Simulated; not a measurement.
# Charge state −1 of Ta_Hf in HfO2 (P2_1/c), part 2 of 2

Wanted: the geometry of Ta_Hf at charge −1 in HfO2 (P2_1/c), and the states that it brings. We take a cell of 96 host atoms with 1 Hf taken out and 1 Ta put in.

Plane-wave PAW DFT, r2SCAN; relaxation and single points of a defect supercell at fixed charge in a uniform background.

So far: Starting point; Geometry, r2SCAN.

### Step 3. Levels and charges at this geometry

Level of this step: plane-wave PAW DFT, r2SCAN; single point of a charged defect supercell on the structure relaxed with r2SCAN; PAW set soft_1.

Defect states can disperse in a cell of this size, so the energy is taken again at a 2×2×2 shifted mesh, on the relaxed structure. This run also reports how far each state near the gap is spread, and the spin density at the nuclei.

The sampling is now a 2×2×2 shifted mesh.

Input file qm1_M2.point/input.yaml:

```yaml
crystal:
  checkpoint: "../qm1_M2.relax.run"
  host: checkpoint
total_charge: -1
basis:
  ecutwfc: 500
  xc_grid: 2
hamiltonian:
  xc: r2scan
  pseudopotentials: { kind: paw, paw: { folder: soft_1 } }
kpoints:
  mp_grid: { grid: [2, 2, 2], shift: [0.5, 0.5, 0.5] }
magnetization:
  spin_polarized: true
  initial_magnetization: 2
  spin_locking: { lock_magnetization: hard }
scf:
  occupations: { method: fermi_dirac, width: 0.01 }
  max_iter: 100
output:
  forces: true
  eigenvalues: true
  charged_corrections:
    epsilon: [[5.04, 0.0, 0.14], [0.0, 5.07, 0.0], [0.14, 0.0, 4.75]]
    static_epsilon: [[20.65, 0.0, 1.35], [0.0, 18.84, 0.0], [1.35, 0.0, 15.26]]
    defect_position: [0.638089, 0.520914, 0.604131]
  eigenstates: { localisation: true }
  populations: true
  efg: {}
checkpoint:
  read: "../qm1_M2.relax.run"
  write: "../qm1_M2.point.run"
  compress: false
  write_wavefunctions: false
  write_every: 100000
```

Run with:

```bash
$ dft run input.yaml --threads 5 --pin off --max-ram 37683MiB --backend cuda --events-out ev --progress --plain --runs-dir out
```

Numbers of over 12 decimals in the logs are rounded to 6 here.

Log:

```text
[...]
crystal.checkpoint: the structure is that of <dir>, a `relax` run, at its step 8: its result, under r2scan at a charge of -1 e; 96 atoms read, 0 with a starting moment; crystal.structure_sha256 for this input is
Hf, Ta: output.efg is read without spin–orbit coupling, which moves field gradients at and beside such atoms by some per cent and up to a factor of two; PAW files take it under magnetization.noncollinear and magnetization.spin_orbit
[...]
concurrent solve slots: 4 of 5 are kept, ahead of what memory takes: no pass of the eigensolver takes more rounds on 4
[...]
GPU FFT provider: cuFFT
GPU libraries: cuBLAS 13.8.2, cuFFT 12.4.0, cuSOLVER 12.3.4
Crystal: 96 atoms, lattice volume = 1107.655 Å³
Basis set: ecut = 500 eV, 28081 PW (Γ), exchange–correlation on 150×160×160 points (8 copies of the dense FFT grid, shifted against one another)
Bands: 724, of which v1, the nominal top of the filled ones, is band 602 counted from 1 (601 counted from 0)
Symmetry: 1 space group operations
[...]
k-points: 4 of 8 (time reversal used)
[...]
Stability of the state it starts from, as read at its close in the collinear treatment: not read, because the mixer in use, unlike msr1, does not test its closes by its own steps (another_mixer); its run was given moments
Starting moments: Σ|m| = 2 μB on 96 of 96 sites; this step starts from the density that it was given
[...]
GPU buffer pool allocated for 480000 grid points (all kernels)
[...]
SCF iter   6: F=-534260.253904 eV  HF=-534260.253904 eV  |F-HF|=1.30e-8  |Δ(HF+E_count)|=   7.44e-8  Δρ=1.52e-6 (↑1.52e-6 ↓1.46e-6)  dr2=8.98e-8  dr2_τ=1.24e-9  dr2_m=4.45e-10  M=2.000 μB ∫|m|=2.096 μB  ethr=8.31e-12  ⟨swp⟩=4.0  Hψ=18376  notcnv=0
SCF 1 converged in 6 iterations: F = -534260.253904 eV  dr2 = 8.98e-8
[...]
some or all of what a close reads of its open shells is tried by no SCF: some or all of their fillings by name were not asked, since the model of its bands would take too long in so large a cell. [...]
this state was not tested for a lower state beside it, because the mixer in use, unlike msr1, does not test its closes by its own steps (another_mixer; see scf.mixing.algorithm and scf.lower_state_search)
SCF converged after 6 iterations
Magnetization: 2.0000 μB (603.0000 up, 601.0000 down)
Absolute magnetization: 2.1094 μB (∫|ρ↑−ρ↓|, with the PAW one-centre terms)
[...]
Per-site moments (μB) at R_I (Å): [(0.000915656, 0.843344), (0.00398486, 0.842456), (0.000392388, 0.839229), [... 93 left out ...]
Free energy (F): -534260.253904 eV
[...]
Internal energy: -534260.253904 eV  (E = F + TS)
E sigma→0 (E₀):  -534260.253904 eV
Fermi energy:    16.918767 (↑ 16.945232, ↓ 14.837637) eV
[...]
--- Forces (eV/Å), atoms counted from 1 ---
  atom   1  Hf     0.00039767    -0.00232175    -0.00498547
  atom   2  Hf     0.00390212     0.00526305     0.00137085
  [... 19 atoms left out ...]
  atom  22  O      0.00254368    -0.00222584     0.00261636
  [... 30 atoms left out ...]
  atom  53  O     -0.00746261     0.01023500     0.00323688
  [... 14 atoms left out ...]
  atom  68  O      0.00587688     0.00718972    -0.00654362
  [... 15 atoms left out ...]
  atom  84  O      0.00119339     0.01373432    -0.01624887
  atom  85  Hf     0.00459968     0.00122220     0.00167719
  [... 2 atoms left out ...]
  atom  88  Ta     0.01566329    -0.01627804     0.01081007
  [... 1 atom left out ...]
  atom  90  O     -0.00996004    -0.00679332    -0.00528199
  atom  91  O     -0.01195612    -0.00537451     0.00781412
  [... 1 atom left out ...]
  atom  93  O     -0.00819178    -0.00161252    -0.00251735
  [... 3 atoms left out ...]
  max |Σ_I F_I| component: 1.60e-3 eV/Å
--- PAW observables at the nuclei: V_zz in 10²¹ V/m², potentials from the cell's mean, atoms counted from 1 ---
  [... 2 lines on atoms farther from the defect left out ...]
  atom   2  Hf V_zz =   +11.833112   η = 0.2513   by run symmetry: allowed
            electrostatic potential = -14185.028024 V   contact ρ = 8672076.402804 e/Å³   contact ρ_s (e/Å³): all electrons +0.180992, valence +0.169602
  [... 38 lines on atoms farther from the defect left out ...]
  atom  22  O  V_zz =    +1.833133   η = 0.9091   by run symmetry: allowed
[...]
atom  53  O  V_zz =    +1.917808   η = 0.5534   by run symmetry: allowed
[...]
atom  68  O  V_zz =    +1.570618   η = 0.1905   by run symmetry: allowed
[...]
atom  84  O  V_zz =    -1.735127   η = 0.2581   by run symmetry: allowed
[...]
atom  85  Hf V_zz =    +9.931017   η = 0.5965   by run symmetry: allowed
[...]
atom  88  Ta V_zz =   -11.783001   η = 0.7493   by run symmetry: allowed
[...]
atom  90  O  V_zz =    -0.713901   η = 0.4063   by run symmetry: allowed
[...]
atom  91  O  V_zz =    +1.601648   η = 0.4984   by run symmetry: allowed
[...]
atom  93  O  V_zz =    +2.604696   η = 0.5669   by run symmetry: allowed
[...]
F Makov-Payne    = n/a  (the rows are of the electrons' constant alone; dft place-levels tells what screens the charge)
[...]
--- Band table (eV; the first three rows and the last of 8) ---
[...]
[... further k-points left out ...]
--- Löwdin populations: 96 sites ---
  site symbol       q [e]    m [muB]
     0     Hf     24.5044     0.0026
     1     Hf     24.5080     0.0152
  [... 19 atoms left out ...]
    21      O      6.6873     0.0048
  [... 30 atoms left out ...]
    52      O      6.7168     0.0076
  [... 14 atoms left out ...]
    67      O      6.7146     0.0166
  [... 15 atoms left out ...]
    83      O      6.6790     0.0018
    84     Hf     24.5228     0.0404
  [... 2 atoms left out ...]
    87     Ta     11.6918     1.4400
  [... 1 atom left out ...]
    89      O      6.7136     0.0155
    90      O      6.7131     0.0141
  [... 1 atom left out ...]
    92      O      6.6700     0.0129
  [... 3 atoms left out ...]
  spilling = 0.002755 (of n_electrons = 1204.000000)
```

It took 42 s on 1 × NVIDIA H100 80GB HBM3 with 5 threads of AMD EPYC 7R13 (Zen 3), shared host; peak memory 5.3 GiB.

In the SCF lines HF is the Harris–Foulkes energy and dr2 the Hartree energy of the density residual, in eV; the loop may stop once dr2 is under the threshold and the program's other checks hold. Hψ counts applications of the Hamiltonian.

Under r2SCAN at a 2×2×2 shifted mesh the largest force component on this structure is 0.02 eV/Å.

States next to the filling edge at the first k-point, on the run's own zero (eigenstates.tsv). The participation number counts the atoms that a state is spread over, of 96; bands count from 0.

```tsv
spin	band	energy (eV)	occupation	participation	largest share on	share
down	595	12.075	1.00	41.9	O21	0.05
down	596	12.089	1.00	41.5	O93	0.06
down	597	12.163	1.00	64.8	O36	0.02
down	598	12.205	1.00	42.1	O57	0.04
down	599	12.405	1.00	33.8	O21	0.05
down	600	12.436	1.00	35.8	O93	0.05
down	601	17.307	0.00	67.3	Hf52	0.03
down	602	17.360	0.00	70.7	Ta88	0.03
down	603	17.472	0.00	68.7	Hf62	0.03
down	604	17.630	0.00	60.3	Hf62	0.04
down	605	17.662	0.00	59.1	Hf28	0.04
up	597	12.156	1.00	65.5	O47	0.02
up	598	12.197	1.00	42.6	O57	0.04
up	599	12.396	1.00	36.5	O22	0.04
up	600	12.427	1.00	39.5	O22	0.04
up	601	16.491	1.00	3.6	Ta88	0.51
up	602	16.603	1.00	3.6	Ta88	0.52
up	603	17.322	0.00	55.3	Hf52	0.04
up	604	17.426	0.00	56.5	Hf64	0.04
up	605	17.517	0.00	59.5	Hf27	0.04
up	606	17.634	0.00	54.3	Hf62	0.04
up	607	17.672	0.00	49.7	Hf3	0.05
```

Under r2SCAN at the first k-point of a 2×2×2 shifted mesh, the highest filled state is spin up, spread over 4 of 96 atoms, and the lowest empty one, 0.70 eV above it, is spin down, spread over 67 of 96 atoms.

Valence electrons by atom (Löwdin), nearest atoms first, with the excess over far atoms of the same element, which can also hold differences between inequivalent host sites (the log counts sites from 0):

```tsv
atom	distance from the centre (Å)	electrons	excess
Ta88	0.06	11.692	-
O22	2.03	6.687	-0.021
O93	2.07	6.670	-0.039
O84	2.11	6.679	-0.030
O68	2.18	6.715	0.006
O53	2.25	6.717	0.008
O91	2.26	6.713	0.004
O90	2.27	6.714	0.005
```

The largest moments in the atoms' spheres: Ta88 0.66, O68 0.03, O90 0.02, O91 0.02, O93 0.02, Hf87 0.02 μB.

Contact couplings A = (2/3) μ0 ge μB gN μN ρs / (2S h), for each element's most abundant magnetic isotope:

```tsv
atom	isotope	distance from the centre (Å)	contact spin density (e/Å³)	A (MHz)
Ta88	181Ta	0.06	-8.18	-328.4
Hf50	177Hf	3.46	0.473	6.4
Hf85	177Hf	3.37	0.326	4.4
Hf61	177Hf	4.01	0.295	4.0
Hf2	177Hf	3.29	0.181	2.4
Hf15	177Hf	3.89	0.176	2.4
Hf39	177Hf	3.90	-0.175	-2.4
O90	17O	2.27	0.0502	-2.3
Hf73	177Hf	3.41	-0.165	-2.2
O91	17O	2.26	0.0434	-1.9
```

From the caveats of place-levels on the r2SCAN run of this state at a 2×2×2 shifted mesh, each cut to its opening words:

- charge −1 (2 μB): flagged: stability check not made

### Step 4. What came out

```yaml
charge: −1
total_moment: 2.00 μB, locked in the input
energy_gained_in_the_first_finished_relaxation_of_this_state_as_set_up: 2.27 eV, from the randomly displaced start
largest_displacement_from_the_ideal_sites: 0.11 Å
neighbours_of_ta88: O 2.09, O 2.10, O 2.11, O 2.19, O 2.20, O 2.23, O 2.25 Å
correction_by_place_levels_image_charge_and_alignment_r2scan: 0.15 eV
move_of_ta88_off_its_site: 0.06 Å
highest_filled_state_at_the_first_k_point: spin up, spread over 4 of 96 atoms
lowest_empty_state_at_the_first_k_point: 0.70 eV above it, spin down, spread over 67 of 96 atoms
largest_contact_hyperfine_coupling: -328 MHz (181Ta, Ta88)
```

**Reading.** At charge −1 the cell relaxes by 2.27 eV from its start (a figure that depends in part on that start) in its first finished relaxation; after the last one (r2SCAN) atoms stand up to 0.11 Å from the ideal sites; at the first k-point the highest filled state is spread over 4 of 96 atoms and the lowest empty one lies 0.70 eV above it. place-levels (r2SCAN) holds charge −1 at 2 μB (lowest) and 0 μB (0.35 eV over the lowest), and puts (0/−1) at 4.34 eV above the valence top, with a gap of 4.60 eV. The energy fell by 2.265 eV from the randomly displaced start; against the sites as typed, O91 ends farthest off, by 0.11 Å, once the mean shift is taken out. Against a neutral run at the same places, place-levels reads the difference in charge as narrow (1.24 Å where it is widest against the cell, wide from 1.79 Å); the carrier so read can be that of either run. What this leaves open: r2SCAN makes the gap too small and tends to spread out bound carriers; spin–orbit coupling, which can matter with heavy atoms, is left out.

[Logs are printed without paths, hosts, clocks, repeated set-up lines and the standing remarks that a program may print on its own settings, such as how far it seeks lower states.]

[Hosts, paths, dates, database ids (printed as entryN), source tags and the programs' standing remarks are cut or masked in the printed files.]

[A defect's name tells the site on which it was built; relaxed atoms can leave that site.]

[For some hosts the program warned that the k-mesh of the response run may be too coarse for force constants and the static dielectric constant; such warnings are not shown here.]
